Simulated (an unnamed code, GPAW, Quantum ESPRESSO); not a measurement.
# AlP: valence-band photoemission, part 4 of 6

Wanted: projected DOS of AlP, weighted into photoemission and X-ray emission spectra, at several levels of theory.

unnamed code, Quantum ESPRESSO 7.5 and GPAW 26.7.0; DFT, PBE, plane-wave PAW, default files, scalar-relativistic (the session's first sound run).

So far. Step 3 (With PBEsol): At this level the gap is 1.43 eV on the path. Step 4 (The same cell in Quantum ESPRESSO): At this level the gap is 1.57 eV on the k-mesh of the self-consistent run, which can miss the band edges.

The database entry behind the starting cell differs from later determinations by our own check (0.1 to 0.3 % short, probably kX units), so it need not match the best structure at ambient conditions.

## Step 6: Projected DOS and spectra

Level of this step: DFT, PBE, plane waves, ultrasoft GBRV pseudopotentials, scalar-relativistic (Quantum ESPRESSO).

projwfc.x splits the states by atom and shell, which the spectra need, since each shell has its own cross section.

Contents of projwfc.in:

```
&projwfc
  prefix = 'pes'
  outdir = './tmp'
  filpdos = 'pes'
  ngauss = 0
  degauss = 0.00735
  DeltaE = 0.05
  Emin = -24.48
  Emax = 17.52
/
```

Command:

```console
> OMP_NUM_THREADS=1 mpirun -n 4 projwfc.x -nk 4 -in projwfc.in > projwfc.out
```

The program printed:

```text
[banner, memory and clock lines left out]
Program PROJWFC v.7.5 starts

          URL

     ./tmp/pes.save/

     IMPORTANT: XC functional enforced from input :
     Exchange-correlation= PBE
                           (   1   4   3   4   0   0   0)
     Any further DFT definition will be discarded
     Please, verify this is what you really want

     G-vector sticks info

     Gaussian broadening (read from input): ngauss,degauss=   0    0.007350

     Calling projwave ....

  Problem Sizes
  natomwfc =            8
  nbnd     =           12
  nkstot   =          104
  npwx     =         1211
  nkb      =           27

     Atomic states used for projection
     (read from pseudopotential files):

     state #   1: atom   1 (P  ), wfc  1 (l=0 m= 1)
     state #   2: atom   1 (P  ), wfc  2 (l=1 m= 1)
     state #   3: atom   1 (P  ), wfc  2 (l=1 m= 2)
     state #   4: atom   1 (P  ), wfc  2 (l=1 m= 3)
     state #   5: atom   2 (Al ), wfc  1 (l=0 m= 1)
     state #   6: atom   2 (Al ), wfc  2 (l=1 m= 1)
     state #   7: atom   2 (Al ), wfc  2 (l=1 m= 2)
     state #   8: atom   2 (Al ), wfc  2 (l=1 m= 3)

 k =   0.0000000000  0.0000000000  0.0000000000
==== e(   1) =    -6.49773 eV ====
     psi = 0.550*[#   1]+0.447*[#   5]
    |psi|^2 = 0.996
==== e(   2) =     5.06114 eV ====
     psi = 0.303*[#   2]+0.303*[#   3]+0.303*[#   4]+0.023*[#   6]+0.023*[#   7]
          +0.023*[#   8]
    |psi|^2 = 0.976
==== e(   3) =     5.06114 eV ====
     psi = 0.303*[#   2]+0.303*[#   3]+0.303*[#   4]+0.023*[#   6]+0.023*[#   7]
          +0.023*[#   8]
    |psi|^2 = 0.976
==== e(   4) =     5.06114 eV ====
     psi = 0.303*[#   2]+0.303*[#   3]+0.303*[#   4]+0.023*[#   6]+0.023*[#   7]
          +0.023*[#   8]
    |psi|^2 = 0.976
==== e(   5) =     8.37586 eV ====
     psi = 0.548*[#   5]+0.435*[#   1]
    |psi|^2 = 0.983
==== e(   6) =     9.60705 eV ====
     psi = 0.289*[#   6]+0.289*[#   7]+0.289*[#   8]+0.024*[#   2]+0.024*[#   3]
          +0.024*[#   4]
    |psi|^2 = 0.939
==== e(   7) =     9.60705 eV ====
     psi = 0.289*[#   6]+0.289*[#   7]+0.289*[#   8]+0.024*[#   2]+0.024*[#   3]
          +0.024*[#   4]
    |psi|^2 = 0.939
==== e(   8) =     9.60705 eV ====
     psi = 0.289*[#   6]+0.289*[#   7]+0.289*[#   8]+0.024*[#   2]+0.024*[#   3]
          +0.024*[#   4]
    |psi|^2 = 0.939
==== e(   9) =    13.88734 eV ====

    |psi|^2 = 0.000
==== e(  10) =    13.88734 eV ====

    |psi|^2 = 0.000
==== e(  11) =    15.28091 eV ====
     psi = 0.007*[#   1]
    |psi|^2 = 0.008
==== e(  12) =    17.33716 eV ====
     psi = 0.007*[#   6]+0.007*[#   7]+0.007*[#   8]+0.002*[#   2]+0.002*[#   3]
          +0.002*[#   4]
    |psi|^2 = 0.029

 k =   0.0505076272  0.0505076272 -0.0505076272
==== e(   1) =    -6.44052 eV ====
     psi = 0.539*[#   1]+0.416*[#   5]+0.012*[#   6]+0.012*[#   7]+0.012*[#   8]
          +0.002*[#   2]+0.002*[#   3]+0.002*[#   4]
    |psi|^2 = 0.996
==== e(   2) =     4.57607 eV ====
     psi = 0.271*[#   2]+0.271*[#   3]+0.271*[#   4]+0.044*[#   1]+0.043*[#   5]
          +0.027*[#   6]+0.027*[#   7]+0.027*[#   8]
    |psi|^2 = 0.980
==== e(   3) =     5.00777 eV ====
     psi = 0.299*[#   2]+0.299*[#   3]+0.299*[#   4]+0.027*[#   6]+0.027*[#   7]
          +0.027*[#   8]
    |psi|^2 = 0.977
==== e(   4) =     5.00777 eV ====
     psi = 0.299*[#   2]+0.299*[#   3]+0.299*[#   4]+0.027*[#   6]+0.027*[#   7]
          +0.027*[#   8]
    |psi|^2 = 0.977
[...]
psi = 0.475*[#   5]+0.377*[#   1]+0.027*[#   6]+0.027*[#   7]+0.027*[#   8]
          +0.016*[#   2]+0.016*[#   3]+0.016*[#   4]
[...]
psi = 0.247*[#   6]+0.247*[#   7]+0.247*[#   8]+0.057*[#   5]+0.037*[#   2]
          +0.037*[#   3]+0.037*[#   4]+0.025*[#   1]
[...]
psi = 0.284*[#   6]+0.284*[#   7]+0.284*[#   8]+0.028*[#   2]+0.028*[#   3]
          +0.028*[#   4]
[...]
psi = 0.284*[#   6]+0.284*[#   7]+0.284*[#   8]+0.028*[#   2]+0.028*[#   3]
          +0.028*[#   4]
[...]
psi = 0.001*[#   6]+0.001*[#   7]+0.001*[#   8]
[...]
psi = 0.001*[#   6]+0.001*[#   7]+0.001*[#   8]
[...]
psi = 0.006*[#   1]
[...]
psi = 0.006*[#   6]+0.006*[#   7]+0.006*[#   8]+0.003*[#   5]+0.002*[#   2]
          +0.002*[#   3]+0.002*[#   4]
[...]
k =   0.1010152545  0.1010152545 -0.1010152545
[...]
+0.005*[#   2]+0.005*[#   3]+0.005*[#   4]
[...]
+0.033*[#   6]+0.033*[#   7]+0.033*[#   8]
[...]
+0.037*[#   8]
[...]
+0.037*[#   8]
[...]
+0.014*[#   2]+0.014*[#   3]+0.014*[#   4]
[...]
+0.036*[#   4]
[...]
+0.036*[#   4]
[...]
+0.071*[#   2]+0.071*[#   3]+0.071*[#   4]
[...]
psi = 0.003*[#   6]+0.003*[#   7]+0.003*[#   8]
[...]
psi = 0.003*[#   6]+0.003*[#   7]+0.003*[#   8]
[...]
+0.001*[#   2]+0.001*[#   3]+0.001*[#   4]
[...]
k =   0.1515228817  0.1515228817 -0.1515228817
[...]
+0.009*[#   2]+0.009*[#   3]+0.009*[#   4]
[...]
+0.039*[#   6]+0.039*[#   7]+0.039*[#   8]
[...]
+0.047*[#   8]
[...]
+0.013*[#   2]+0.013*[#   3]+0.013*[#   4]
[...]
+0.090*[#   2]+0.090*[#   3]+0.090*[#   4]
[...]
psi = 0.008*[#   5]+0.005*[#   1]
[...]
psi = 0.006*[#   1]+0.003*[#   5]
[...]
k =   0.2020305089  0.2020305089 -0.2020305089
[...]
+0.010*[#   2]+0.010*[#   3]+0.010*[#   4]
[...]
+0.047*[#   6]+0.047*[#   7]+0.047*[#   8]
[...]
+0.012*[#   2]+0.012*[#   3]+0.012*[#   4]
[...]
k =   0.2525381361  0.2525381361 -0.2525381361
[...]
k =   0.3030457634  0.3030457634 -0.3030457634
[...]
k =  -0.3535533906 -0.3535533906  0.3535533906
[...]
psi = 0.003*[#   2]+0.003*[#   3]+0.003*[#   4]
[...]
psi = 0.003*[#   2]+0.003*[#   3]+0.003*[#   4]
[...]
k =   0.1010152545 -0.0000000000  0.0000000000
[...]
psi = 0.002*[#   5]+0.002*[#   6]+0.002*[#   7]+0.002*[#   8]
[...]
psi = 0.006*[#   1]
[...]
k =   0.1515228817  0.0505076272 -0.0505076272
[...]
psi = 0.001*[#   6]+0.001*[#   7]+0.001*[#   8]
[...]
psi = 0.005*[#   1]
[...]
k =   0.2020305089  0.1010152545 -0.1010152545
[...]
psi = 0.005*[#   1]+0.003*[#   5]
[...]
k =   0.2525381361  0.1515228817 -0.1515228817
[...]
k =   0.3030457634  0.2020305089 -0.2020305089
[...]
k =   0.3535533906  0.2525381361 -0.2525381361
[...]
+0.010*[#   4]+0.008*[#   5]
[...]
k =  -0.3030457634 -0.4040610178  0.4040610178
[...]
+0.032*[#   3]+0.032*[#   4]
[...]
k =  -0.2525381361 -0.3535533906  0.3535533906
[...]
psi = 0.003*[#   6]+0.003*[#   7]+0.003*[#   8]
[...]
psi = 0.004*[#   5]+0.004*[#   1]
[...]
+0.044*[#   8]+0.009*[#   5]
[...]
psi = 0.002*[#   6]+0.002*[#   7]+0.002*[#   8]
[...]
psi = 0.002*[#   5]+0.002*[#   6]+0.002*[#   7]+0.002*[#   8]
[...]
psi = 0.006*[#   1]
[...]
psi = 0.005*[#   1]
[...]
psi = 0.002*[#   6]+0.002*[#   7]+0.002*[#   8]
[...]
psi = 0.005*[#   1]+0.001*[#   5]
[...]
+0.006*[#   3]+0.006*[#   4]
[...]
+0.003*[#   3]+0.003*[#   4]
[...]
psi = 0.005*[#   1]
[...]
+0.002*[#   3]+0.002*[#   4]
[...]
psi = 0.002*[#   1]
[...]
psi = 0.004*[#   6]+0.004*[#   7]+0.004*[#   8]
[...]
+0.012*[#   3]+0.012*[#   4]
[...]
psi = 0.002*[#   5]+0.001*[#   6]+0.001*[#   7]+0.001*[#   8]
[...]
psi = 0.005*[#   1]
[...]
+0.006*[#   3]+0.006*[#   4]
[...]
+0.014*[#   4]
[...]
+0.012*[#   4]
[...]
+0.093*[#   8]
[...]
+0.033*[#   7]+0.033*[#   8]
[...]
+0.061*[#   4]
[...]
+0.016*[#   4]
[...]
+0.008*[#   4]
[...]
==== e(   3) =     1.660
[... cut ...]
5]+0.184*[#   2]+0.184*[#   3]+0.184*[#   4]+0.079*[#   1]
[...]
k =  -0.3030457634 -0.4040610178  0.5050762723
[...]
k =  -0.2525381361 -0.3535533906  0.4545686450
[...]
+0.075*[#   8]
[...]
+0.043*[#   4]+0.023*[#   1]
[...]
+0.008*[#   3]+0.008*[#   4]
[...]
+0.004*[#   4]
[...]
k =   0.3030457634  0.1010152545  0.0000000000
[...]
+0.002*[#   3]+0.002*[#   4]
[...]
k =   0.3535533906  0.1515228817 -0.0505076272
[...]
k =   0.4040610178  0.2020305089 -0.1010152545
[...]
+0.013*[#   3]+0.013*[#   4]
[...]
k =  -0.2525381361 -0.4545686450  0.5555838995
[...]
+0.086*[#   8]+0.004*[#   5]
[...]
+0.003*[#   3]+0.003*[#   4]
[...]
k =  -0.2020305089 -0.4040610178  0.5050762723
[...]
+0.087*[#   8]+0.002*[#   5]
[...]
k =  -0.1515228817 -0.3535533906  0.4545686450
[...]
+0.062*[#   7]+0.062*[#   8]+0.020*[#   1]
[...]
==== e(   3) =     2.64762 eV ====
     psi = 0.214*[#   2]+0.214*[#   3]+0.214*[#   4]+0.081*[#   5]+0.078*[#   6]
          +0.078*[#   7]+0.078*[#   8]+0.034*[#   1]
    |psi|^2 = 0.993
==== e(   4) =     3.84641 eV ====
     psi = 0.246*[#   2]+0.246*[#   3]+0.246*[#   4]+0.083*[#   6]+0.083*[#   7]
          +0.083*[#   8]+0.003*[#   5]
    |psi|^2 = 0.991
==== e(   5) =     8.82310 eV ====
     psi = 0.180*[#   5]+0.120*[#   6]+0.120*[#   7]+0.120*[#   8]+0.086*[#   1]
          +0.067*[#   2]+0.067*[#   3]+0.067*[#   4]
    |psi|^2 = 0.828
==== e(   6) =     9.75980 eV ====
     psi = 0.150*[#   6]+0.150*[#   7]+0.150*[#   8]+0.094*[#   1]+0.067*[#   5]
          +0.043*[#   2]+0.043*[#   3]+0.043*[#   4]
    |psi|^2 = 0.738
==== e(   7) =    11.37670 eV ====
     psi = 0.152*[#   6]+0.152*[#   7]+0.152*[#   8]+0.063*[#   2]+0.063*[#   3]
          +0.063*[#   4]+0.049*[#   5]+0.016*[#   1]
    |psi|^2 = 0.708
==== e(   8) =    12.92764 eV ====
     psi = 0.158*[#   5]+0.065*[#   2]+0.065*[#   3]+0.065*[#   4]+0.050*[#   6]
          +0.050*[#   7]+0.050*[#   8]+0.022*[#   1]
    |psi|^2 = 0.522
==== e(   9) =    14.46735 eV ====
     psi = 0.057*[#   6]+0.057*[#   7]+0.057*[#   8]+0.034*[#   5]+0.025*[#   1]
          +0.024*[#   2]+0.024*[#   3]+0.024*[#   4]
    |psi|^2 = 0.303
==== e(  10) =    15.70552 eV ====
     psi = 0.043*[#   6]+0.043*[#   7]+0.043*[#   8]+0.031*[#   1]+0.013*[#   2]
          +0.013*[#   3]+0.013*[#   4]+0.007*[#   5]
    |psi|^2 = 0.206
==== e(  11) =    17.4385
```

This step gave:

* gap from the DOS mesh: 1.573 eV

[end of part 4 of 6]

[Logs are printed without paths, hosts, clocks, repeated set-up lines and the standing remarks that a program may print on its own settings, such as how far it seeks lower states.]

[Hosts, paths, dates, database ids (printed as entryN), source tags and the programs' standing remarks are cut or masked in the printed files.]

[Maps of the electrostatic potential energy from the unnamed code leave out the sawtooth potential of an applied field or a dipole correction, so their vacuum need not be flat; work functions include it.]

[Peak lists hold at most the 14 tallest peaks of each spectrum; further lines can be left out.]
